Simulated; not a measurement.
# Charge state +1 of Be_Sr in SrO (Fm-3m), part 2 of 2

Aim: the structure, spin and electronic states of Be_Sr in SrO (Fm-3m) with charge +1. The model is a cell of 54 host atoms with 1 Sr taken out and 1 Be put in.

Plane-wave PAW DFT, r2SCAN and PBEsol; relaxation and single points of a defect supercell at fixed charge in a uniform background.

So far: Starting point; Relaxation, r2SCAN.

### Step 3. Levels and charges at this geometry

Level of this step: plane-wave PAW DFT, r2SCAN; single point of a charged defect supercell on the structure relaxed with r2SCAN; PAW set soft_1.

The relaxed structure is kept and the sampling changed to a 2×2×2 shifted mesh. This run also reports how far each state near the gap is spread, and the spin density at the nuclei.

The sampling is now a 2×2×2 shifted mesh.

qp1_M1.point/input.yaml reads:

```yaml
crystal:
  checkpoint: "../qp1_M1.relax.run"
  host: checkpoint
total_charge: 1
basis:
  ecutwfc: 500
  xc_grid: 2
hamiltonian:
  xc: r2scan
  pseudopotentials: { kind: paw, paw: { folder: soft_1 } }
kpoints:
  mp_grid: { grid: [2, 2, 2], shift: [0.5, 0.5, 0.5] }
magnetization:
  spin_polarized: true
  initial_magnetization: 1
  spin_locking: { lock_magnetization: hard }
scf:
  occupations: { method: fermi_dirac, width: 0.01 }
  max_iter: 80
output:
  forces: true
  eigenvalues: true
  charged_corrections:
    epsilon: 3.86
    static_epsilon: 21.43
    defect_position: [0.5, 0.5, 0.5]
  eigenstates: { localisation: true }
  populations: true
  efg: {}
checkpoint:
  read: "../qp1_M1.relax.run"
  write: "../qp1_M1.point.run"
  compress: false
  write_wavefunctions: false
  write_every: 100000
```

Run with:

```sh
$ dft run input.yaml --threads 4 --pin off --max-ram 15073MiB --backend cpu --events-out ev --progress --plain --runs-dir out
```

Numbers of over 12 decimals in the logs are rounded to 6 here.

The log of the run:

```text
[...]
crystal.checkpoint: the structure is that of <dir>, a `relax` run, at its step 13: its result, under r2scan at a charge of 1 e; 54 atoms read, 0 with a starting moment; crystal.structure_sha256 for this input is
Sr: output.efg is read without spin–orbit coupling, which moves field gradients at and beside such atoms by some per cent and up to a factor of two; PAW files take it under magnetization.noncollinear and magnetization.spin_orbit
[...]
Crystal: 54 atoms, lattice volume = 927.516 Å³
Basis set: ecut = 500 eV, 23505 PW (Γ), exchange–correlation on 160×160×160 points (8 copies of the dense FFT grid, shifted against one another)
Bands: 266, of which v1, the nominal top of the filled ones, is band 212 counted from 1 (211 counted from 0)
Symmetry: 1 space group operations
[...]
k-points: 4 of 8 (time reversal used)
[...]
Stability of the state it starts from, as read at its close in the collinear treatment: not read, because the mixer in use, unlike msr1, does not test its closes by its own steps (another_mixer); its run was given moments
Starting moments: Σ|m| = 1 μB on 54 of 54 sites; this step starts from the density that it was given
[...]
SCF iter  21: F=-107974.075161 eV  HF=-107974.075161 eV  |F-HF|=2.92e-8  |Δ(HF+E_count)|=   1.23e-7  Δρ=1.07e-6 (↑9.84e-7 ↓1.07e-6)  dr2=6.63e-8  dr2_τ=4.31e-10  dr2_m=2.54e-10  M=1.000 μB ∫|m|=1.198 μB  ethr=2.36e-11  ⟨swp⟩=14.0  Hψ=12376  notcnv=0
SCF 1 converged in 21 iterations: F = -107974.075161 eV  dr2 = 6.63e-8
[...]
this state was not tested for a lower state beside it, because the mixer in use, unlike msr1, does not test its closes by its own steps (another_mixer; see scf.mixing.algorithm and scf.lower_state_search)
SCF converged after 21 iterations
Magnetization: 1.0000 μB (212.0000 up, 211.0000 down)
Absolute magnetization: 1.1971 μB (∫|ρ↑−ρ↓|, with the PAW one-centre terms)
[...]
Per-site moments (μB) at R_I (Å): [(-0.000529096, 1.056522), (0.062040, 1.031846), (-0.000450266, 1.057294), [... 51 left out ...]
Free energy (F): -107974.075161 eV
[...]
Internal energy: -107974.065674 eV  (E = F + TS)
E sigma→0 (E₀):  -107974.070417 eV
Entropy (-TS):   -0.009487 eV (-0.176 meV/atom)
Fermi energy:    7.142724 (↑ 9.228015, ↓ 7.142603) eV
[...]
--- Forces (eV/Å), atoms counted from 1 ---
  atom   1  Sr    -0.00090831     0.00361518    -0.00254931
  atom   2  O     -0.01702275    -0.02965267    -0.00088011
  [... 18 atoms left out ...]
  atom  21  Sr    -0.01591701     0.00812181     0.00352949
  [... 5 atoms left out ...]
  atom  27  Be    -0.02554611     0.01570570    -0.00399049
  [... 1 atom left out ...]
  atom  29  Sr     0.01632916     0.03014818     0.00160607
  atom  30  O      0.01458376    -0.00971406     0.01546099
  [... 2 atoms left out ...]
  atom  33  Sr     0.00287739    -0.00122007     0.05665738
  atom  34  O      0.01695852    -0.00138774    -0.00507690
  [... 1 atom left out ...]
  atom  36  O     -0.00847899    -0.01809435    -0.00670507
  [... 9 atoms left out ...]
  atom  46  O     -0.00119220    -0.02466987     0.00708244
  [... 1 atom left out ...]
  atom  48  O      0.02790301     0.00355863     0.00638888
  [... 3 atoms left out ...]
  atom  52  O      0.01822925    -0.01011366    -0.00119954
  [... 2 atoms left out ...]
  max |Σ_I F_I| component: 7.11e-3 eV/Å
--- PAW observables at the nuclei: V_zz in 10²¹ V/m², potentials from the cell's mean, atoms counted from 1 ---
  [... 40 lines on atoms farther from the defect left out ...]
  atom  21  Sr V_zz =    +3.921368   η = 0.3614   by run symmetry: allowed
            electrostatic potential = -5510.711118 V   contact ρ = 414135.416954 e/Å³   contact ρ_s (e/Å³): all electrons -0.086095, valence -0.082988
  [... 10 lines on atoms farther from the defect left out ...]
  atom  27  Be V_zz =    +1.148227   η = 0.0036   by run symmetry: allowed
[...]
atom  29  Sr V_zz =    +4.028253   η = 0.3389   by run symmetry: allowed
[...]
atom  30  O  V_zz =    +4.255783   η = 0.0224   by run symmetry: allowed
[...]
atom  33  Sr V_zz =    +4.040734   η = 0.3592   by run symmetry: allowed
[...]
atom  34  O  V_zz =    +4.118314   η = 0.0261   by run symmetry: allowed
[...]
atom  36  O  V_zz =    +2.638134   η = 0.0418   by run symmetry: allowed
[...]
atom  46  O  V_zz =    +2.976157   η = 0.8441   by run symmetry: allowed
[...]
atom  48  O  V_zz =    +3.015822   η = 0.9633   by run symmetry: allowed
[...]
atom  52  O  V_zz =    +3.029271   η = 0.9606   by run symmetry: allowed
[...]
--- Charged-cell corrections in eV (Makov–Payne, q = +1.000 e, ε = 3.860 of the electrons, 21.430 with the ions) ---
[...]
E_corr1          = +0.552417  (monopole, q²α_M/2εL)
  F Makov-Payne    = n/a  (the rows are of the electrons' constant alone; dft place-levels tells what screens the charge)
[...]
--- Band table (eV; the first three rows and the last of 8) ---
[...]
[... further k-points left out ...]
--- Löwdin populations: 54 sites ---
  site symbol       q [e]    m [muB]
     0     Sr      8.3297    -0.0009
     1      O      7.3410     0.0646
  [... 18 atoms left out ...]
    20     Sr      8.3238    -0.0019
  [... 5 atoms left out ...]
    26     Be      0.4539    -0.0017
  [... 1 atom left out ...]
    28     Sr      8.3245    -0.0016
    29      O      7.2771     0.1981
  [... 2 atoms left out ...]
    32     Sr      8.3244    -0.0016
    33      O      7.2807     0.1916
  [... 1 atom left out ...]
    35      O      7.3070     0.1444
  [... 9 atoms left out ...]
    45      O      7.3586     0.0197
  [... 1 atom left out ...]
    47      O      7.3584     0.0200
  [... 3 atoms left out ...]
    51      O      7.3592     0.0187
  [... 2 atoms left out ...]
  spilling = 0.017958 (of n_electrons = 423.000000)
```

Elapsed: 7.2 min, on 4 threads of Arm Neoverse V1, shared host; peak memory 6.3 GiB.

In the SCF lines HF is the Harris–Foulkes energy and dr2 the Hartree energy of the density residual, in eV; the loop may stop once dr2 is under the threshold and the program's other checks hold. Hψ counts applications of the Hamiltonian.

Under r2SCAN at a 2×2×2 shifted mesh the largest force component on this structure is 0.06 eV/Å.

From eigenstates.tsv, first k-point; energies on the run's zero. The participation number counts the atoms that a state is spread over, of 54; bands count from 0.

```
spin  band  energy (eV)  occupation  participation  largest share on  share
down   204        7.034        1.00           14.5               O10   0.17
down   205        7.051        1.00           20.7               O10   0.09
down   206        7.056        1.00           18.7               O10   0.11
down   207        7.072        1.00           20.7               O46   0.10
down   208        7.111        0.96           18.1               O34   0.14
down   209        7.113        0.95           18.5               O30   0.14
down   210        7.163        0.11           11.2               O36   0.25
down   211        7.178        0.03           12.6               O30   0.18
down   212       11.584        0.00           47.1              Sr37   0.03
down   213       11.602        0.00           46.4              Sr49   0.04
down   214       11.618        0.00           46.2              Sr41   0.03
  up   206        7.004        1.00           21.6               O10   0.10
  up   207        7.009        1.00           16.7               O10   0.15
  up   208        7.018        1.00           16.5               O10   0.15
  up   209        7.028        1.00           21.6               O46   0.10
  up   210        7.092        1.00           19.7               O10   0.09
  up   211        7.093        1.00           20.9               O10   0.09
  up   212       11.583        0.00           47.1              Sr37   0.03
  up   213       11.601        0.00           46.4              Sr49   0.04
  up   214       11.618        0.00           46.2              Sr41   0.04
  up   215       11.863        0.00           49.8              Sr41   0.03
  up   216       12.020        0.00           45.1              Sr49   0.04
```

Löwdin populations of the atoms near the centre, and their excess over far atoms of the same element, which can also hold differences between inequivalent host sites (the log counts sites from 0):

```
atom  distance from the centre (Å)  electrons  excess
Be27                          1.11      0.454       -
 O48                          2.11      7.358   0.003
 O46                          2.11      7.359   0.003
 O52                          2.11      7.359   0.004
 O30                          2.83      7.277  -0.078
 O34                          2.83      7.281  -0.074
 O36                          2.84      7.307  -0.048
Sr29                          3.56      8.324  -0.002
```

The largest moments in the atoms' spheres: O30 0.18, O34 0.18, O36 0.13, O2 0.06, O20 0.04, O40 0.04 μB.

Isotropic hyperfine couplings from the contact spin densities (Fermi contact term with core polarisation, no dipolar part), the largest:

```
atom  isotope  distance from the centre (Å)  contact spin density (e/Å³)  A (MHz)
 O30      17O                          2.83                        0.161    -14.4
 O34      17O                          2.83                        0.155    -13.9
 O36      17O                          2.84                        0.115    -10.4
  O2      17O                          7.65                       0.0672     -6.0
 Sr9     87Sr                          3.59                       -0.121      3.5
 O20      17O                          5.76                       0.0353     -3.2
Sr11     87Sr                          3.58                       -0.105      3.0
Sr15     87Sr                          3.58                       -0.102      2.9
 O40      17O                          5.76                       0.0312     -2.8
 O32      17O                          5.76                       0.0304     -2.7
```

### Step 4. Single point, PBEsol

PBEsol on the same structure is run to see how far the result rests on the functional, though not on the errors that semilocal functionals share; the sampling changes too, to one point at (¼, ¼, ¼), so differences hold both changes.

The sampling is now one point at (¼, ¼, ¼).

qp1_M1.pbesol/input.yaml reads:

```yaml
crystal:
  checkpoint: "../qp1_M1.relax.run"
  host: checkpoint
total_charge: 1
basis:
  ecutwfc: 420
  xc_grid: 2
hamiltonian:
  xc: pbesol
  pseudopotentials: { kind: paw, paw: { folder: soft_1 }, xc_functional: pbe }
kpoints:
  mp_grid: { grid: [1, 1, 1], shift: [0.25, 0.25, 0.25] }
magnetization:
  spin_polarized: true
  initial_magnetization: 1
  spin_locking: { lock_magnetization: hard }
scf:
  occupations: { method: fermi_dirac, width: 0.01 }
  max_iter: 80
output:
  forces: true
  eigenvalues: true
  charged_corrections:
    epsilon: 3.86
    static_epsilon: 21.43
    defect_position: [0.5, 0.5, 0.5]
checkpoint:
  write: "../qp1_M1.pbesol.run"
  compress: false
  write_wavefunctions: false
  write_every: 100000
```

The log of the run:

```text
[...]
Crystal: 54 atoms, lattice volume = 927.516 Å³
Basis set: ecut = 420 eV, 18149 PW (Γ), exchange–correlation on 150×150×150 points (8 copies of the dense FFT grid, shifted against one another)
Bands: 266, of which v1, the nominal top of the filled ones, is band 212 counted from 1 (211 counted from 0)
Symmetry: 1 space group operations
[...]
k-points: 1
[...]
Starting moments: Σ|m| = 1 μB on 2 of 54 sites
[...]
SCF iter   1: F=—  HF=-106136.964057 eV  |F-HF|=—  |Δ(HF+E_count)|=         —  Δρ=4.95e-2 (↑4.77e-2 ↓4.95e-2)  dr2=9.15e1  dr2_m=4.73e-1  M=1.000 μB ∫|m|=1.337 μB  β_m=0.30  ethr=3.10e-3  ⟨swp⟩=11.0  Hψ=3062  notcnv=0  defer=30
[...]
atom   2  O      0.02821347    -0.06794574    -0.04336127
  [... 18 atoms left out ...]
  atom  21  Sr     0.08464887     0.00483827    -0.03370586
  [... 5 atoms left out ...]
  atom  27  Be    -0.00349472     0.00905018    -0.00828275
  [... 1 atom left out ...]
  atom  29  Sr     0.04177819    -0.05136059    -0.00313122
  atom  30  O     -0.00232762     0.01145290    -0.09317842
  [... 2 atoms left out ...]
  atom  33  Sr     0.02916996    -0.00616468    -0.02631487
  atom  34  O      0.00182547    -0.10749011     0.01514069
  [... 1 atom left out ...]
  atom  36  O      0.10159709     0.00306814     0.01357893
  [... 9 atoms left out ...]
  atom  46  O     -0.10609645    -0.00741746     0.01958187
  [... 1 atom left out ...]
  atom  48  O      0.00652815     0.10479365     0.01664705
  [... 3 atoms left out ...]
  atom  52  O     -0.00221450     0.00287888     0.10038906
  [... 2 atoms left out ...]
  max |Σ_I F_I| component: 5.52e-5 eV/Å
[...]
E_corr1          = +0.552417  (monopole, q²α_M/2εL)
[...]
--- Band table (eV) ---
[...]
[key lines of the parts left out:]
SCF converged after 26 iterations
Magnetization: 1.0000 μB (212.0000 up, 211.0000 down)
Free energy (F): -106118.640925 eV
Fermi energy:    7.312172 (↑ 9.195327, ↓ 7.312148) eV
```

Elapsed: 72 s, on 4 threads; peak memory 2.6 GiB.

Under PBEsol at one point at (¼, ¼, ¼) the largest force component on this structure is 0.13 eV/Å, so it isn't at rest in these settings. Filled and empty levels lie 0.01 eV apart, against 0.02 eV under r2SCAN at the same k-points.

The largest moments in the atoms' spheres: O30 0.13, O34 0.13, O36 0.10, O2 0.05, O20 0.05, O40 0.04 μB.

From the caveats of place-levels on the r2SCAN run of this state at a 2×2×2 shifted mesh, each cut to its opening words:

- charge +1 (1 μB): it parts from the run at its places by a charge that spreads by about 2.8 Å along one vector (1.5 Å or more is wide), by its potential at epsilon 3.86, taken [...]
- charge +1 (1 μB): a band-filling correction moves a carrier to the host's band edge, which changes its energy by -0.077 eV
- charge +1 (1 μB): its alignment with the host at atomic sites is doubtful: the cell is too small to show whether the defect's potential has decayed: take a larger one
- charge +1 (1 μB): the far atoms show a dipole or second moment of the defect's charge, for which the correction takes or leaves out 0.164 eV: further moments aren't read, and [...]
- charge +1 (1 μB): flagged: stability check not made

### Step 5. Results

| Quantity | Value |
| --- | --- |
| charge | +1 |
| total moment | 1.00 μB, locked in the input |
| energy gained in the first finished relaxation of this state as set up | 4.41 eV, from the randomly displaced start |
| largest displacement from the ideal sites (r2SCAN) | 1.11 Å |
| neighbours of Be27 (r2SCAN) | O 1.63, O 1.63, O 1.63, Sr 2.89, Sr 2.89, Sr 2.89 Å |
| move of Be27 off its site | 1.11 Å |
| states at the filling edge | filled in part |
| largest moment in an atom's sphere | 0.18 μB on O30; 1 other comes within a tenth of that |
| largest moment in an atom's sphere | 0.13 μB on O30; 1 other comes within a tenth of that |

At charge +1 the cell relaxes by 4.41 eV from its start (a figure that depends in part on that start) in its first finished relaxation; after the last one (r2SCAN) atoms stand up to 1.11 Å from the ideal sites. place-levels (r2SCAN) holds charge +1 at 1 μB, and puts (+1/0) at 0.00 eV (with band filling) above the valence top, with a gap of 3.80 eV. The energy fell by 4.414 eV from the randomly displaced start; against the sites as typed, Be27 ends farthest off, by 1.11 Å, once the mean shift is taken out. Be27 ends 1.11 Å from where it was put, so the defect's name tells the start alone. Against a neutral run at the same places, place-levels reads the difference in charge as wide (2.80 Å where it is widest against the cell, wide from 1.55 Å); the carrier so read can be that of either run. Under r2SCAN at a 2×2×2 shifted mesh, some levels at the filling edge are filled in part, under a smearing of 0.01 eV. Under r2SCAN at a 2×2×2 shifted mesh, the place-levels run that reads this state adds a band-filling term of -0.08 eV, which it does where it finds carriers beyond a band edge of the host. Under PBEsol at one point at (¼, ¼, ¼), the place-levels run that reads this state adds a band-filling term of -0.08 eV, which it does where it finds carriers beyond a band edge of the host. Limits: r2SCAN makes the gap too small and tends to spread out bound carriers.

[Logs are printed without paths, hosts, clocks, repeated set-up lines and the standing remarks that a program may print on its own settings, such as how far it seeks lower states.]

[Hosts, paths, dates, database ids (printed as entryN), source tags and the programs' standing remarks are cut or masked in the printed files.]

[A defect's name tells the site on which it was built; relaxed atoms can leave that site.]

[For some hosts the program warned that the k-mesh of the response run may be too coarse for force constants and the static dielectric constant; such warnings are not shown here.]
